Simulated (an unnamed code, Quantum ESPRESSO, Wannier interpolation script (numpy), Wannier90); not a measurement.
**Turning the moments of MnPd**

The moments of MnPd are set along different axes. Does the Hall vector follow them, and does its size change?

Method: PBE, plane waves, spinors with spin–orbit coupling; Wannier interpolation on the unnamed code's states.

### 1. Set-up

The structure is tetragonal, space group P4/mmm (No. 123). The conventional cell has a = 2.877 Å, b = 2.877 Å, c = 3.585 Å, α = 90.00°, β = 90.00°, γ = 90.00°. Nearest to Mn lie 8 Pd at 2.71 Å and 4 Mn at 2.88 Å. Nearest to Pd lie 8 Mn at 2.71 Å and 4 Pd at 2.88 Å. Farther neighbours are not listed.

The cell is taken from the Crystallography Open Database. 

### 2. SCF on spinors, the unnamed code

Without spin–orbit coupling the anomalous Hall conductivity of a collinear magnet vanishes, so the run uses two-component states. It also sets the energy scale for the windows of the Wannier step. With the coupling on, the direction of the moments lowers the symmetry and decides which components may be finite. A path through the zone is solved too, as a test for the model.

Starting order: parallel moments, majority spin along (0.00, 0.00, 1.00).

input.yaml reads:

```yaml
crystal:
  lattice:
    - [2.877, 0.0, 0.0]
    - [0.0, 2.877, 0.0]
    - [0.0, 0.0, 3.585]
  atoms:
    - { symbol: Mn, position: [0.0, 0.0, 0.0], spin: 3.5, spin_axis: [0.0, 0.0, 1.0] }
    - { symbol: Pd, position: [0.5, 0.5, 0.5] }
kpoints:
  mp_grid: { grid: [7, 7, 6] }
  band_path:
    path:
      - [0.0, 0.0, 0.0]
      - [0.0, 0.5, 0.0]
      - [0.5, 0.5, 0.0]
      - [0.0, 0.0, 0.0]
      - [0.0, 0.0, 0.5]
      - [0.0, 0.5, 0.5]
    npoints: 15
scf:
  occupations: { method: fermi_dirac, width: 0.05 }
  n_extra_bands: 21
  max_iter: 120
hamiltonian:
  xc: pbe
  pseudopotentials: { kind: nc_fr }
magnetization:
  noncollinear: true
  spin_orbit: true
basis:
  ecutwfc: 1040.0
output:
  write_bands: true
  eigenvalues: true
checkpoint:
  write: ck
```

Started as:

```
$ dft run input.yaml --threads 2 --pin off --max-ram 6144MiB --backend cpu --events-out ev --progress --plain --runs-dir out
```

Numbers of over 12 decimals in the logs are rounded to 6 here.

Log:

```text
Warning: basis.ecutwfc = 1040 eV is below the records' recommended 1306.14654 eV, and the density's cutoff is lower with it unless basis.ecutrho_ratio is high enough to keep the records' density cutoff: compare with a run at a higher cutoff
scf.n_extra_bands = 21 over 33 filled bands (N_el = 33.0): the run solves 54 bands
Engine: dft, aarch64-unknown-linux-gnu
Pseudopotentials: kind: nc_fr
[...]
k-point 0: bands = [... 29 lower, 15.9380, 16.5467, 16.7382, 16.8833, 18.1332, 19.0279, 19.9840, 20.0112, ... 17 higher]
  k-point 1: bands = [... 29 lower, 15.9658, 16.4463, 16.4487, 16.5963, 17.9645, 18.6808, 19.5935, 19.7502, ... 17 higher]
  k-point 2: bands = [... 29 lower, 15.7960, 15.8791, 16.0922, 16.1827, 17.0915, 17.1026, 17.6145, 19.2412, ... 17 higher]
  k-point 39: bands = [... 29 lower, 16.2574, 16.3920, 16.4672, 16.8062, 17.7015, 19.7919, 20.3980, 22.6826, ... 17 higher]
[key lines of the parts left out:]
SCF converged after 13 iterations
Magnetization: |M| = 4.3896 μB,  M = (-0.0000, -0.0000, +4.3896) μB
Free energy (F): -6650.332959 eV
Fermi energy:    17.506221 eV
```

Wall time 51 s (2 threads of Arm Neoverse V2, shared host); peak memory 0.66 GiB; 1.7 min of CPU time.

Numbers from this step:

* Fermi energy: 17.51 eV
* magnetization: 4.390 μB

The run ends ferromagnetic, in the typed pattern.

The cutoff lies under the one recommended for these potentials, to save time; total energies need not be converged at it.

### 3. Wannier functions

Hall sums need up to millions of k-points, far too many to solve directly. Wannier functions carry the Hamiltonian from a coarse mesh to any point. States in the frozen window are kept exactly on the mesh, and the wide outer window gives the s and p orbitals states to project on.

Trial orbitals: Mn 4s, Mn 4p, Mn 3d, Pd 5s, Pd 5p and Pd 4d (36 spinor functions). The windows are counted from the Fermi energy of the run before: outer to 41.2 eV above it, frozen to 3.0 eV.

input.yaml, the sections that differ from step 2:

```yaml
kpoints:
  mp_grid: { grid: [7, 7, 6] }
checkpoint:
  read: ck
  post_process_only: true
output:
  wannier:
    kmesh: [5, 5, 4]
    projections:
      - { species: Mn, l: s, shell: 4 }
      - { species: Mn, l: p, shell: 4 }
      - { species: Mn, l: d, shell: 3 }
      - { species: Pd, l: s, shell: 5 }
      - { species: Pd, l: p, shell: 5 }
      - { species: Pd, l: d, shell: 4 }
    seedname: w
    disentanglement:
      window: [9.36, 58.71]
      frozen_window: [9.36, 20.51]
      conv_tol: 1.0e-07
      mix: 1.0
    minimise: true
    conv_tol: 1.0e-05
    max_iter: 1500
    write_tb: true
    ahc: { kmesh: [15, 15, 12], sigma_tolerance_s_per_cm: 25.0 }
# crystal, scf, hamiltonian, magnetization, basis: as in step 2
```

Log:

```text
[...]
Mn: the file doesn't list 4p, so it is added from the neutral free atom
Pd: the file doesn't list 5s, so it is added from the neutral free atom
Pd: the file doesn't list 5p, so it is added from the neutral free atom
[...]
Crystal: 2 atoms, lattice volume = 29.674 Å³
Basis set: ecut = 1040 eV, 2291 PW (Γ)
Bands: 54, of which v1, the nominal top of the filled ones, is band 33 counted from 1 (32 counted from 0)
[...]
WARN: <dir> 2712 periodic images of 2600 elements of H(R) lie 4.88e-4 to 1.95e-3 Å beyond their element's nearest image, near the 9.77e-4 Å window within which an element is shared among its images; whether they share it moves the interpolated H(k) by 3.9e-2 eV (Frobenius norm, root mean square over the Brillouin zone); at the model's own mesh points H(k) does not change
[key lines of the parts left out:]
Magnetization: |M| = 4.3896 μB,  M = (-0.0000, +0.0000, +4.3896) μB
Free energy (F): -6650.332959 eV
Fermi energy:    17.506221 eV
```

Elapsed: 2.4 min, on 2 threads; peak memory 1.4 GiB.

Numbers from this step:

```yaml
gauge_invariant_spread: 24.88 Å²
total_spread: 31.16 Å²
line_searches_of_the_spread: 55
subspace_iterations: 95
mean_miss_of_frozen_states_between_mesh_points: 0.004667 eV
```

The run warns that some states missed the solver's threshold; the test on the path below shows whether that reached the model.

### 4. Berry-phase sums

The Berry curvature peaks sharply where spin–orbit coupling splits states near the Fermi energy, so the sum is repeated on finer meshes, and a temperature smooths the occupation step.

A script picks the subspace from the projections, lowers the spread by a short descent, and takes spin and orbital operators from the orthonormalised projections. Pairs of states closer than 0.02 eV are damped in the spin and orbital sums (the key broadening serves the optics alone). Meshes are rounded to multiples of the Wannier mesh, and the results are averaged over the point group, which imposes its zeros and equalities. The tops of the windows are set anew from the energies on the Wannier mesh. Vectors are given as (σ_yz, σ_zx, σ_xy). The axis is that of the majority spin, which the programs print as a positive magnetization (up less down electrons); the magnetic moment of electrons points against their spin, so papers that count along it give the other sign.

berry.in reads:

```
seed = w
model = projections
fermi_energy = 17.50622
temperature = 100
threads = 2
electrons = 17
moments = 0.000 0.000 3.690  -0.000 0.000 0.365
meshes = 20 20 16  40 40 32  60 60 48
reduce_mesh = true
outer_window = 9.36 57.70
frozen_window = 9.36 20.51
subspace_iterations = 15
spread_steps = 150
start = atomic
broadening = 0.2
plane = -0.5 -0.0 -0.5  1 0 0  0 0 1
plane_points = 61
node_window = 0.2
node_mesh = 14
tight_binding_limit = true
bands_file = bands.tsv
path = 0 0 0  0 0.5 0  0.5 0.5 0  0 0 0  0 0 0.5  0 0.5 0.5
check_window = 1.5
```

Started as:

```
$ python berry.py berry.in
```

Log:

```text
Wannier interpolation of Berry-phase quantities

 bands 86, functions 36, k-points 100 (5 5 4), neighbours 6
 states in the outer window: 59 to 69; frozen: 20 to 24
 subspace: Omega_I = 25.4201 A^2 after 15 iterations; least singular value of the projections 4.83e-02; spread descent 45 steps; share on the trial orbitals 0.9896
 total spread 41.3508 A^2
   n      centre (A)                     spread (A^2)
   1    0.0000    0.0000    0.0000     1.4592
   2    0.0000    0.0000    0.0000     1.4837
   3    0.0000    0.0000    0.0000     1.7762
   4    0.0000    0.0000    0.0000     1.9162
   5    0.0000    0.0000    0.0000     1.7094
   6    0.0000    0.0000    0.0000     1.8589
[...]
sums are averaged over 16 operations of the point group (8 with time reversal)
 Fermi level of the model for 17 electrons at 100 K: 17.5039 eV (-2 meV from the typed one)

 bands on the path within 1.5 eV of the Fermi level: miss against the run's own, r.m.s. 17.1 meV, largest 147 meV (857 levels)
 model ready after 14 s

 anomalous Hall conductivity at the Fermi level (S/cm)
   mesh            T = 0: yz          zx          xy    |  T: yz          zx          xy       seconds   points summed
   20   20   16          0.0         0.0      -486.3  |         0.0         0.0      -451.7       8.0      6400
   40   40   32          0.0         0.0      -333.6  |         0.0         0.0      -309.3      11.5      7500
   60   60   48          0.0         0.0      -337.5  |         0.0         0.0      -295.5      24.0     19600
 mesh 20 20 16: spin Hall z:xy x:yz y:zx      30.5      65.2    -161.6; orbital     494.8     229.8    1249.8; Nernst   0.000   0.000  -0.545
 mesh 40 40 32: spin Hall z:xy x:yz y:zx      13.1     242.4     -15.0; orbital     608.9     518.8    1416.5; Nernst   0.000   0.000   0.353
 mesh 60 60 48: spin Hall z:xy x:yz y:zx      -1.6     271.1     -32.1; orbital     604.6     362.2    1333.6; Nernst   0.000   0.000  -0.870
 without the off-diagonal position elements, mesh 40 40 32, at T:         0.0         0.0      -306.7
 largest part removed by the averaging on the shifted mesh 20 20 16 (noise of model and mesh): ahc 24, shc 144, ohc 281

 at the Fermi level, T = 100 K: states below 17.003, density of states 0.839 /eV a cell
 anomalous Nernst conductivity yz zx xy (A/(m K)):     0.000     0.000    -0.870
 plasma energies xx yy zz (eV):    5.483    5.483    7.330
 spin moment of the model (muB):    0.000    0.000    4.389
 orbital moment about the atoms (muB):   0.0000   0.0000   0.0462
 spin Hall conductivity ((hbar/e) S/cm); rows current, columns field
   x         0.0        0.0        0.0
             0.0        0.0      271.1
             0.0       32.1        0.0
   y         0.0        0.0     -271.1
             0.0        0.0        0.0
           -32.1        0.0        0.0
   z         0.0       -1.6        0.0
             1.6        0.0        0.0
             0.0        0.0        0.0
 orbital (atom-centred) Hall conductivity ((hbar/e) S/cm); rows current, columns field
   x         0.0        0.0        0.0
             0.0        0.0      362.2
             0.0    -1333.6        0.0
   y         0.0        0.0     -362.2
             0.0        0.0        0.0
          1333.6        0.0        0.0
   z         0.0      604.6        0.0
          -604.6        0.0        0.0
             0.0        0.0        0.0
[...]
curvature map on 61 x 61 points: largest |Omega| x y z (A^2)       23.0        0.0      430.4

 touching points of neighbouring bands within 0.2 eV: 15 found (5 s; the search isn't exhaustive)
    k (fractional)              lower band  E-EF (eV)  Chern number
   0.4448  -0.3569   0.0000       16       0.008 line or unresolved
  -0.3569   0.4448   0.0000       16       0.008 line or unresolved
  -0.5000  -0.5000  -0.3397       17      -0.120       +1
  -0.5000  -0.1911   0.3939       16      -0.182 line or unresolved
  -0.1911  -0.5000   0.3939       16      -0.182 line or unresolved
   0.5000   0.1911  -0.3939       16      -0.182 line or unresolved
   0.1911   0.5000  -0.3939       16      -0.182 line or unresolved
  -0.1911  -0.5000  -0.3939       16      -0.182 line or unresolved
  -0.5000  -0.1911  -0.3939       16      -0.182 line or unresolved
  -0.5000   0.0000   0.4164       17      -0.045       +1
   0.0000  -0.5000   0.4164       17      -0.045       +1
   0.1911   0.5000   0.3939       16      -0.182 line or unresolved
   0.5000   0.1911   0.3939       16      -0.182 line or unresolved
   0.5000   0.0000  -0.4164       17      -0.045       -1
   0.0000   0.5000  -0.4164       17      -0.045       -1

 done after 74 s
```

Elapsed: 74 s, on 2 threads; peak memory 0.43 GiB; 2.1 min of CPU time.

The model follows the run's bands within 1.5 eV of the Fermi energy to 17 meV r.m.s. and 147 meV at worst, inside the 50 and 400 meV that were set as limits.

On the meshes from coarse to fine the Hall conductivity along the spin axis at 100 K reads -452, -309 and -295 S/cm. The last step changes it by about 5 %.

On the meshes from coarse to fine the spin Hall component z:xy at 100 K reads 30, 13 and -2 (hbar/e) S/cm. The value is small, and the last step changes it by about 15.

T = 100 K, mesh [60, 60, 48]. Table of anomalous Hall conductivity, xy by shift of the Fermi energy, zero at the neutral filling:

| shift of the Fermi energy (eV) | anomalous Hall conductivity, xy (S/cm) |
| --- | --- |
| -1.50 | -1077 |
| -1.40 | -667 |
| -1.35 | -2654 |
| -1.25 | -2991 |
| -1.20 | -2400 |
| -1.10 | -1504 |
| -1.00 | -1429 |
| -0.95 | -1275 |
| -0.85 | -910 |
| -0.75 | -194 |
| -0.70 | -288 |
| -0.60 | -188 |
| -0.55 | -269 |
| -0.45 | -250 |
| -0.35 | -342 |
| -0.30 | -342 |
| -0.20 | -333 |
| -0.10 | -337 |
| -0.05 | -824 |
| 0.00 | -296 |
| 0.05 | -118 |
| 0.10 | -302 |
| 0.20 | -458 |
| 0.30 | -335 |
| 0.35 | -397 |
| 0.45 | -449 |
| 0.55 | -593 |
| 0.60 | -612 |
| 0.70 | -554 |
| 0.75 | -389 |
| 0.85 | 620 |
| 0.95 | -141 |
| 1.00 | -302 |
| 1.10 | -562 |
| 1.20 | -135 |
| 1.25 | -77.5 |
| 1.35 | -126 |
| 1.40 | -452 |
| 1.50 | -261 |

T = 100 K, mesh [60, 60, 48]. Table of spin Hall conductivity, z:xy by shift of the Fermi energy, zero at the neutral filling:

| shift of the Fermi energy (eV) | spin Hall conductivity, z:xy ((hbar/e) S/cm) |
| --- | --- |
| -1.50 | 578 |
| -1.35 | 1013 |
| -1.20 | 861 |
| -1.05 | 793 |
| -0.95 | 899 |
| -0.80 | 547 |
| -0.65 | 271 |
| -0.50 | 133 |
| -0.35 | 71.5 |
| -0.20 | 48.4 |
| -0.05 | 5.4 |
| 0.00 | -1.6 |
| 0.05 | -31.1 |
| 0.20 | -23.3 |
| 0.35 | 4.2 |
| 0.50 | 5.8 |
| 0.65 | -86.8 |
| 0.80 | 321 |
| 0.95 | 192 |
| 1.05 | 39.1 |
| 1.20 | -8.2 |
| 1.35 | 22.8 |
| 1.50 | 18.3 |

### 5. Self-consistent run, the unnamed code

The moments are set along another axis, and the chain is run anew.

Starting order: parallel moments, majority spin along (1.00, 0.00, 0.00).

input.yaml, the sections that differ from step 3:

```yaml
crystal:
  lattice:
    - [2.877, 0.0, 0.0]
    - [0.0, 2.877, 0.0]
    - [0.0, 0.0, 3.585]
  atoms:
    - { symbol: Mn, position: [0.0, 0.0, 0.0], spin: 3.5, spin_axis: [1.0, 0.0, 0.0] }
    - { symbol: Pd, position: [0.5, 0.5, 0.5] }
kpoints:
  mp_grid: { grid: [7, 7, 6] }
  band_path:
    path:
      - [0.0, 0.0, 0.0]
      - [0.0, 0.5, 0.0]
      - [0.5, 0.5, 0.0]
      - [0.0, 0.0, 0.0]
      - [0.0, 0.0, 0.5]
      - [0.0, 0.5, 0.5]
    npoints: 15
output:
  write_bands: true
  eigenvalues: true
checkpoint:
  write: ck
# scf, hamiltonian, magnetization, basis: as in step 3
```

Started as:

```
$ dft run input.yaml --threads 2 --pin off --max-ram 6144MiB --backend cpu --events-out ev --progress --plain --runs-dir out
```

Log:

```text
[...]
Crystal: 2 atoms, lattice volume = 29.674 Å³
Basis set: ecut = 1040 eV, 2291 PW (Γ)
Bands: 54, of which v1, the nominal top of the filled ones, is band 33 counted from 1 (32 counted from 0)
Symmetry: 4 space group operations + 4 with time reversal
[...]
k-points: 64 of 294 (time reversal used)
[...]
k-point 0: bands = [... 29 lower, 15.9611, 16.5262, 16.8150, 16.8255, 18.1329, 19.0278, 19.9829, 20.0229, ... 17 higher]
  k-point 1: bands = [... 29 lower, 15.9857, 16.4024, 16.5282, 16.5590, 17.9643, 18.6803, 19.6134, 19.7516, ... 17 higher]
  k-point 2: bands = [... 29 lower, 15.8454, 15.8523, 16.0766, 16.1923, 17.0898, 17.1065, 17.6149, 19.2674, ... 17 higher]
  k-point 63: bands = [... 29 lower, 16.2524, 16.3989, 16.4662, 16.8053, 17.7009, 19.7919, 20.3975, 22.6727, ... 17 higher]
[key lines of the parts left out:]
SCF converged after 13 iterations
Magnetization: |M| = 4.3895 μB,  M = (+4.3895, -0.0000, -0.0000) μB
Free energy (F): -6650.332898 eV
Fermi energy:    17.506097 eV
```

It took 70 s on 2 threads; peak memory 0.73 GiB; 2.3 min of CPU time.

Numbers from this step:

| Item | Value |
| --- | --- |
| Fermi energy | 17.51 eV |
| magnetization | 4.389 μB |

The run ends ferromagnetic, in the typed pattern.

### 6. The Wannier set

The Wannier step is made anew for this run.

Trial orbitals: Mn 4s, Mn 4p, Mn 3d, Pd 5s, Pd 5p and Pd 4d (36 spinor functions). The windows are counted from the Fermi energy of the run before: outer to 41.2 eV above it, frozen to 3.0 eV.

input.yaml, the sections that differ from step 5:

```yaml
kpoints:
  mp_grid: { grid: [7, 7, 6] }
checkpoint:
  read: ck
  post_process_only: true
output:
  wannier:
    kmesh: [5, 5, 4]
    projections:
      - { species: Mn, l: s, shell: 4 }
      - { species: Mn, l: p, shell: 4 }
      - { species: Mn, l: d, shell: 3 }
      - { species: Pd, l: s, shell: 5 }
      - { species: Pd, l: p, shell: 5 }
      - { species: Pd, l: d, shell: 4 }
    seedname: w
    disentanglement: { window: [9.36, 58.71], frozen_window: [9.36, 20.51] }
# crystal, scf, hamiltonian, magnetization, basis: as in step 5
```

Log:

```text
[...]
Mn: the file doesn't list 4p, so it is added from the neutral free atom
Pd: the file doesn't list 5s, so it is added from the neutral free atom
Pd: the file doesn't list 5p, so it is added from the neutral free atom
[...]
Crystal: 2 atoms, lattice volume = 29.674 Å³
Basis set: ecut = 1040 eV, 2291 PW (Γ)
Bands: 54, of which v1, the nominal top of the filled ones, is band 33 counted from 1 (32 counted from 0)
[...]
--- Band table (eV; the first three rows and the last of 64) ---
  k-point 0: bands = [... 29 lower, 15.9611, 16.5262, 16.8150, 16.8255, 18.1329, 19.0278, 19.9829, 20.0229, ... 17 higher]
  k-point 1: bands = [... 29 lower, 15.9857, 16.4024, 16.5282, 16.5590, 17.9643, 18.6803, 19.6134, 19.7516, ... 17 higher]
  k-point 2: bands = [... 29 lower, 15.8454, 15.8523, 16.0766, 16.1923, 17.0898, 17.1065, 17.6149, 19.2674, ... 17 higher]
  k-point 63: bands = [... 29 lower, 16.2524, 16.3989, 16.4662, 16.8053, 17.7009, 19.7919, 20.3975, 22.6727, ... 17 higher]
[key lines of the parts left out:]
Magnetization: |M| = 4.3895 μB,  M = (+4.3895, +0.0000, -0.0000) μB
Free energy (F): -6650.332898 eV
Fermi energy:    17.506097 eV
```

It took 2.5 min on 2 threads; peak memory 1.4 GiB.

The run warns that some states missed the solver's threshold; the test on the path below shows whether that reached the model.

The run wrote the overlaps, projections and energies for the next step.

(Continued in part 2 of 2.)

[Logs and program files are shortened in this print: banners, set-up blocks, solver, clock and traceback lines can be left out without a mark of their own.]

[Logs are printed without paths, hosts, clocks, repeated set-up lines and the standing remarks that a program may print on its own settings, such as how far it seeks lower states.]

[Hosts, paths, dates, database ids (printed as entryN), source tags and the programs' standing remarks are cut or masked in the printed files.]

[Where a cell is said to come from a database of computed structures, the database is the Materials Project.]

[Lattice constants of own cells that a recipe calls measured were typed without a cited source.]

[This study's Quantum ESPRESSO runs used version 7.5.]
